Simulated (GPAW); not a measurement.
Planning a run of GPAW 26.7.0 on InP (F-43m). The input:

```python
import json
import numpy as np
from gpaw.mpi import world
from gpaw.response.g0w0 import G0W0

gw = G0W0('full.gpw',
    filename='gw',
    kpts=[0],
    bands=(7, 11),
    ecut=150,
    nbands=209,
    integrate_gamma='WS',
    ppa=True)
gw.calculate()
res = {mode: {k: v for k, v in r.items() if k != 'sigma_eskwn'}
       for mode, r in gw.all_results.items()}

if world.rank == 0:
    with open('result.json', 'w') as f:
        json.dump(res, f, default=lambda x: x.tolist())
```

The database entry behind the starting cell differs from later determinations by our own check (0.1 to 0.3 % short, probably kX units), so it need not match the best structure at ambient conditions.

```sh
mpirun -n 4 gpaw python run.py
```

The stored states that it reads are on a 6×6×6 mesh. It takes space group F-43m (No. 216, cubic). Conventional cell: a = 5.861 Å, b = 5.861 Å, c = 5.861 Å, α = 90.00°, β = 90.00°, γ = 90.00°. Nearest to In lie 4 P at 2.54 Å. Nearest to P lie 4 In at 2.54 Å. Farther neighbours are not listed.

Question: How long will it take on 4 MPI ranks of Arm Neoverse V1, shared host, and how much memory?

It took 3.5 min; on shared hardware allow 1.8 min to 7 min. Peak host memory was 1.2 GiB.

The screening grows as filled bands × empty bands × pairs of k points, times the square of the screening basis for the matrix.

[Paths, hosts, dates, memory and timing lines, banners, echoed tables and standing remarks are left out of the program output.]

[Logs are printed without paths, hosts, clocks, repeated set-up lines and the standing remarks that a program may print on its own settings, such as how far it seeks lower states.]

[Runs of the session that timed out or met a known fault of the program may be left out.]

[Hosts, paths, dates, database ids (printed as entryN), source tags and the programs' standing remarks are cut or masked in the printed files.]
